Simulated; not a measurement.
# B_As in NaAsF6 (R-3), charge 0, part 2 of 2

Aim: the structure, spin and electronic states of B_As in NaAsF6 (R-3) with charge 0. The model is a cell of 64 host atoms with 1 As taken out and 1 B put in.

Plane-wave PAW DFT, PBEsol; relaxation and single points of a defect supercell.

So far: Set-up; Relaxation, PBEsol.

In doubt: warnings of the run leave room for a lower electronic state (step 2), so energies may not be the lowest and differences between runs may mislead.

### 2. Relaxation, PBEsol (continued)

Level of this step: plane-wave PAW DFT, PBEsol; relaxation of all atoms of a defect supercell.

The steps of the relaxation:

```
step  energy less that of the first step (eV)  largest force component (eV/Å)
   1                                   0.0000                          3.3711
   2                                  -1.8879                          2.1946
   3                                  -2.5759                          0.1533
   4                                  -2.5906                          0.0077
   5                                  -2.5906                          0.0077
```

The atoms that moved most (Å, from the sites as typed, ahead of the random displacement, the mean shift of all atoms taken out):

```
atom      dx      dy      dz  length
 F48  -0.184  -0.180  -0.102   0.277
 F12  -0.247   0.067   0.099   0.275
 F35   0.061  -0.246   0.101   0.273
 F30  -0.066   0.243  -0.101   0.272
 F21   0.179   0.177   0.101   0.271
 F55   0.242  -0.070  -0.100   0.271
 F38  -0.034   0.027   0.004   0.044
 F52  -0.039  -0.019   0.004   0.043
```

The largest force component ends at 0.0077 eV/Å, within the tolerance of 0.02 eV/Å. The energy fell by 2.59 eV, counted from the randomly displaced start.

Neighbours of B58 at the end:

```
atom  distance (Å)
 F48         1.572
 F30         1.572
 F55         1.572
 F21         1.574
 F12         1.574
 F35         1.575
Na25         3.865
Na17         3.867
 Na9         3.868
Na49         3.869
Na41         3.869
Na33         3.869
```

### 3. Levels and charges at this geometry

The relaxed structure is kept and the sampling changed to a 2×2×2 shifted mesh. This run also reports how far each state near the gap is spread.

The sampling is now a 2×2×2 shifted mesh.

Contents of q0.point/input.yaml:

```yaml
crystal:
  checkpoint: "../q0.relax_smeared.run"
  host: checkpoint
basis:
  ecutwfc: 420
  xc_grid: 2
hamiltonian:
  xc: pbesol
kpoints:
  mp_grid: { grid: [2, 2, 2], shift: [0.5, 0.5, 0.5] }
scf:
  occupations: { method: fermi_dirac, width: 0.01 }
  max_iter: 80
output:
  forces: true
  eigenvalues: true
  charged_corrections:
    epsilon: 1.84
    static_epsilon: [3.75, 3.75, 3.97]
    defect_position: [0.5, 0.5, 0.5]
  eigenstates: { localisation: true }
  populations: true
  band_densities: [{ bands: [v1, v1] }, { bands: [c1, c1] }]
  write_density: true
  write_potential: true
  volumetric_format: npy
checkpoint:
  read: "../q0.relax_smeared.run"
  write: "../q0.point.run"
  compress: false
  write_wavefunctions: false
  write_every: 100000
```

Launch:

```
$ dft run input.yaml --threads 4 --pin off --max-ram 7536MiB --backend cpu --events-out ev --progress --plain --runs-dir out
```

Numbers of over 12 decimals in the logs are rounded to 6 here.

What it wrote:

```text
[...]
crystal.checkpoint: the structure is that of <dir>, a `relax` run, at its step 5: its result, under pbesol at a charge of 0 e; 64 atoms read, 0 with a starting moment; crystal.structure_sha256 for this input is
[...]
Crystal: 64 atoms, lattice volume = 948.449 Å³
Basis set: ecut = 420 eV, 18487 PW (Γ), exchange–correlation on 160×160×160 points (8 copies of the dense FFT grid, shifted against one another)
Bands: 322, of which v1, the nominal top of the filled ones, is band 258 counted from 1 (257 counted from 0)
Symmetry: 1 space group operations
[...]
k-points: 4 of 8 (time reversal used)
[...]
Stability of the state it starts from, as read at its close in the unpolarized treatment: not read negative (Ritz values of 1 − χ₀K, real part plus size of imaginary part, from 1.5 to 1.8, by its mixing steps under no symmetry)
[...]
SCF iter  13: F=-84086.106099 eV  HF=-84086.106099 eV  |F-HF|=1.26e-8  |Δ(HF+E_count)|=   2.47e-8  Δρ=2.64e-6  dr2=5.39e-8  ethr=1.94e-11  ⟨swp⟩=6.0  Hψ=6513  notcnv=0
SCF 1 converged in 13 iterations: F = -84086.106099 eV  dr2 = 5.39e-8
[...]
SCF converged after 13 iterations
Free energy (F): -84086.106099 eV
[...]
Internal energy: -84086.067995 eV  (E = F + TS)
E sigma→0 (E₀):  -84086.087047 eV
Entropy (-TS):   -0.038104 eV (-0.595 meV/atom)
Fermi energy:    -0.820464 eV
[...]
--- Forces (eV/Å), atoms counted from 1 ---
  atom   1  Na    -0.00061720    -0.00098857    -0.00037932
  atom   2  As     0.00222733     0.00077232     0.00239305
  [... 6 atoms left out ...]
  atom   9  Na    -0.00212060     0.00057067     0.00226556
  [... 2 atoms left out ...]
  atom  12  F      0.00141872    -0.00107680     0.00517520
  [... 4 atoms left out ...]
  atom  17  Na    -0.00135562     0.00184749     0.00452107
  [... 3 atoms left out ...]
  atom  21  F     -0.00144943     0.00027627     0.00417645
  [... 8 atoms left out ...]
  atom  30  F     -0.00190433    -0.00283013    -0.00453135
  [... 2 atoms left out ...]
  atom  33  Na     0.00231359    -0.00302281     0.00366268
  [... 1 atom left out ...]
  atom  35  F     -0.00038215     0.00177997     0.00450387
  [... 12 atoms left out ...]
  atom  48  F      0.00323646     0.00013442    -0.00230875
  [... 6 atoms left out ...]
  atom  55  F      0.00007214     0.00273139    -0.00460609
  [... 2 atoms left out ...]
  atom  58  B      0.00064761     0.00036276    -0.00236900
  [... 6 atoms left out ...]
  max |Σ_I F_I| component: 1.42e-4 eV/Å
--- Band table (eV) ---
[...]
[... further k-points left out ...]
--- Löwdin populations: 64 sites ---
  site symbol       q [e]
     0     Na      8.1970
     1     As     12.7422
  [... 6 atoms left out ...]
     8     Na      8.1974
  [... 2 atoms left out ...]
    11      F      7.2428
  [... 4 atoms left out ...]
    16     Na      8.1974
  [... 3 atoms left out ...]
    20      F      7.2425
  [... 8 atoms left out ...]
    29      F      7.2430
  [... 2 atoms left out ...]
    32     Na      8.1974
  [... 1 atom left out ...]
    34      F      7.2428
  [... 12 atoms left out ...]
    47      F      7.2422
  [... 6 atoms left out ...]
    54      F      7.2426
  [... 2 atoms left out ...]
    57      B      2.1477
  [... 6 atoms left out ...]
  spilling = 0.004651 (of n_electrons = 516.000000)
--- Band densities, each state counted as filled ---
  window                                       electrons  max residual (eV)  cut levels
  bands: [v1, v1]                               2.000000             5.4e-9           4
  bands: [c1, c1]                               2.000000             5.4e-9           4
```

Wall time 76 s (4 threads of AMD EPYC 7R32 (Zen 2), shared host); peak memory 5.1 GiB.

The column dr2 measures how far the density is from self-consistency, as an energy; F and HF (Harris–Foulkes) agree once it is small.

Under PBEsol at a 2×2×2 shifted mesh the largest force component on this structure is 0.01 eV/Å.

States next to the filling edge at the first k-point, on the run's own zero (eigenstates.tsv). The participation number counts the atoms that a state is spread over, of 64; bands count from 0.

```
spin  band  energy (eV)  occupation  participation  largest share on  share
both   253       -1.315        2.00            9.5               F24   0.14
both   254       -1.292        2.00            6.0               F24   0.21
both   255       -1.290        2.00            6.0               F38   0.23
both   256       -0.827        1.33            6.2               F12   0.17
both   257       -0.827        1.30            5.5               F35   0.23
both   258       -0.827        1.30            5.5               F21   0.24
both   259        4.388        0.00           48.0              As50   0.04
both   260        4.892        0.00           37.0              As34   0.06
both   261        4.990        0.00           20.9              As50   0.14
both   262        4.992        0.00           22.4              As26   0.11
both   263        5.066        0.00           22.3              As34   0.12
```

Löwdin populations of the atoms near the centre, and their excess over far atoms of the same element, which can also hold differences between inequivalent host sites (the log counts sites from 0):

```
atom  distance from the centre (Å)  electrons  excess
 B58                          0.01      2.148       -
 F35                          1.57      7.243  -0.215
 F12                          1.57      7.243  -0.215
 F48                          1.57      7.242  -0.216
 F21                          1.57      7.243  -0.215
 F55                          1.58      7.243  -0.215
 F30                          1.58      7.243  -0.215
Na33                          3.86      8.197   0.000
```

Electrostatic potential energy in the ac plane at fractional y = 0.500, through the centre, with atoms of As and F and B within 0.45 Å of it. With pseudopotentials it is smooth inside the atoms' cores, unlike the true potential.

Ten even steps from '_' (-24 eV) to '@' (8 eV), each cell a mean:
```
%%%%::==%%@@@@@@@@@@@@@@%%**--++%%%%::==##@@@@@@@@@@@@@@%%**--++
--::::==##@@@@@@@@@@@@@@@@%%##==----..==##%%@@@@@@@@@@@@@@%%##==
**==--**%%@@@@@@@@@@@@@@@@@@@@%%**==--**%%@@@@@@@@@@@@@@@@@@@@%%
%%--__::##@@@@@@@@@@@@@@@@@@@@@@%%--__..**@@@@@@@@@@@@@@@@@@@@@@
@@%%::__==@@@@@@@@@@@@@@@@@@@@@@@@%%::__--%%@@@@@@@@@@@@@@@@@@@@
@@@@@@##%%@@@@@@@@@@@@@@@@@@@@@@@@@@@@**##@@@@@@@@@@@@@@@@@@@@@@
@@@@@@@@@@@@@@@@@@@@@@@@@@@@@@@@@@@@@@@@@@@@@@@@@@@@@@##--==%%@@
@@@@@@@@@@@@@@@@@@@@@@@@**==##@@@@@@@@@@@@@@@@@@@@@@@@%%..__::%%
%%@@@@@@@@@@@@@@@@@@@@@@##----%%@@@@@@@@@@@@@@@@@@@@@@%%**::..**
++%%@@@@@@@@@@@@@@@@@@@@%%##++**%%@@@@@@@@@@@@@@@@@@@@%%**==::--
----**%%@@@@@@@@@@@@@@@@%%**..__::**%%@@@@@@@@@@@@@@@@%%**::--++
@@++--**%%@@@@@@@@@@@@@@%%**..______**%%@@@@@@@@@@@@@@%%##--==@@
@@%%::==%%@@@@@@@@@@@@@@@@%%++..____::##%%@@@@@@@@@@@@@@%%**--++
::::::==##@@@@@@@@@@@@@@@@@@%%##==--++##%%@@@@@@@@@@@@@@@@%%##==
**==--**%%@@@@@@@@@@@@@@@@@@@@@@%%++==##@@@@@@@@@@@@@@@@@@@@@@%%
%%--__..##@@@@@@@@@@@@@@@@@@@@@@@@##::==%%@@@@@@@@@@@@@@@@@@@@@@
@@%%::__--@@@@@@@@@@@@@@@@@@@@@@@@@@%%**%%@@@@@@@@@@@@@@@@@@@@@@
@@@@@@####@@@@@@@@@@@@@@@@@@@@@@@@@@@@@@@@@@@@@@@@@@@@@@@@@@@@@@
@@@@@@@@@@@@@@@@@@@@@@##--==%%@@@@@@@@@@@@@@@@@@@@@@@@%%==++%%@@
@@@@@@@@@@@@@@@@@@@@@@##::__::%%@@@@@@@@@@@@@@@@@@@@@@%%::__::%%
%%@@@@@@@@@@@@@@@@@@@@%%**::..**%%@@@@@@@@@@@@@@@@@@@@%%**--..**
++%%@@@@@@@@@@@@@@@@@@%%##==::--++%%@@@@@@@@@@@@@@@@@@%%**==::--
==--**%%@@@@@@@@@@@@@@%%**::--++==--##%%@@@@@@@@@@@@@@%%**::--++
@@++--**%%@@@@@@@@@@@@%%##--==@@@@++--##%%@@@@@@@@@@@@%%##--==@@
```
Columns run along a (11.3 Å; values clipped at the 3rd and 97th percentile), rows up along c (11.3 Å). Atoms in or near the plane, at fractional coordinates: As at (0.00, 0.00), F at (0.40, 0.16), As at (0.00, 0.50), F at (0.60, 0.84), As at (0.50, 0.00), B at (0.50, 0.50).

Valence density in the ac plane at fractional y = 0.500, through the centre, with atoms of As and F and B within 0.45 Å of it. It is the smooth field of the valence electrons, not physical close to the nuclei.

Ten steps, logarithmic in the rise over the least value, from '0' (0 e/Å³) to '9' (22 e/Å³), each cell a mean:
```
98521100000122379852110000011237
45321000000011124542100000001112
23321000000000012342100000000001
24553100000000002465310000000000
13554200000000001356420000000000
00233100000000000023320000111100
00001000000122100000110000134421
00000000000234310000000000025652
10000000000124431000000000013453
21000000000012332110000000001233
53211000000112222221100000011357
97322100000112222222100000112369
98521100000112222222110000012237
45421000000011122321100000001112
23421000000000012343100000000001
24553100000000001344210000000000
02564200000000000123210000000000
00233200001121000001100000011100
00001000001344210000000000134421
00000000001356521000000000025652
10000000000135531000000000013443
21000000000012332100000000001233
63111000000113576311100000011357
97322100001122699732210000112369
```
Columns run along a (11.3 Å), rows up along c (11.3 Å). Atoms in or near the plane, at fractional coordinates: As at (0.00, 0.00), F at (0.40, 0.16), As at (0.00, 0.50), F at (0.60, 0.84), As at (0.50, 0.00), B at (0.50, 0.50).

### 4. Results

```json
{
  "charge": "0",
  "total moment": "none, the run has no spin polarisation",
  "energy over the lowest state of this charge, uncorrected": "2.63 eV",
  "energy gained in the first finished relaxation of this state as set up": "2.59 eV, from the randomly displaced start",
  "largest displacement from the ideal sites": "0.28 Å",
  "neighbours of B58": "F 1.57, F 1.57, F 1.57, F 1.57, F 1.57, F 1.57 Å",
  "move of B58 off its site": "0.00 Å",
  "states at the filling edge": "filled in part"
}
```

**Reading.** At charge 0 the cell relaxes by 2.59 eV from its start (a figure that depends in part on that start) in its first finished relaxation; after the last one (PBEsol) atoms stand up to 0.28 Å from the ideal sites. Another run of this charge, with another spin or start, lies 2.63 eV lower under PBEsol at a 2×2×2 shifted mesh, so this is not the ground state. The energy fell by 2.591 eV from the randomly displaced start; against the sites as typed, F48 ends farthest off, by 0.28 Å, once the mean shift is taken out. Under PBEsol at a 2×2×2 shifted mesh, some levels at the filling edge are filled in part, under a smearing of 0.01 eV. Fixed occupations did not converge here, and a width of 0.01 eV did. Keep in mind: PBEsol makes the gap too small and tends to spread out bound carriers.

[Logs are printed without paths, hosts, clocks, repeated set-up lines and the standing remarks that a program may print on its own settings, such as how far it seeks lower states.]

[Hosts, paths, dates, database ids (printed as entryN), source tags and the programs' standing remarks are cut or masked in the printed files.]

[A defect's name tells the site on which it was built; relaxed atoms can leave that site.]

[For some hosts the program warned that the k-mesh of the response run may be too coarse for force constants and the static dielectric constant; such warnings are not shown here.]
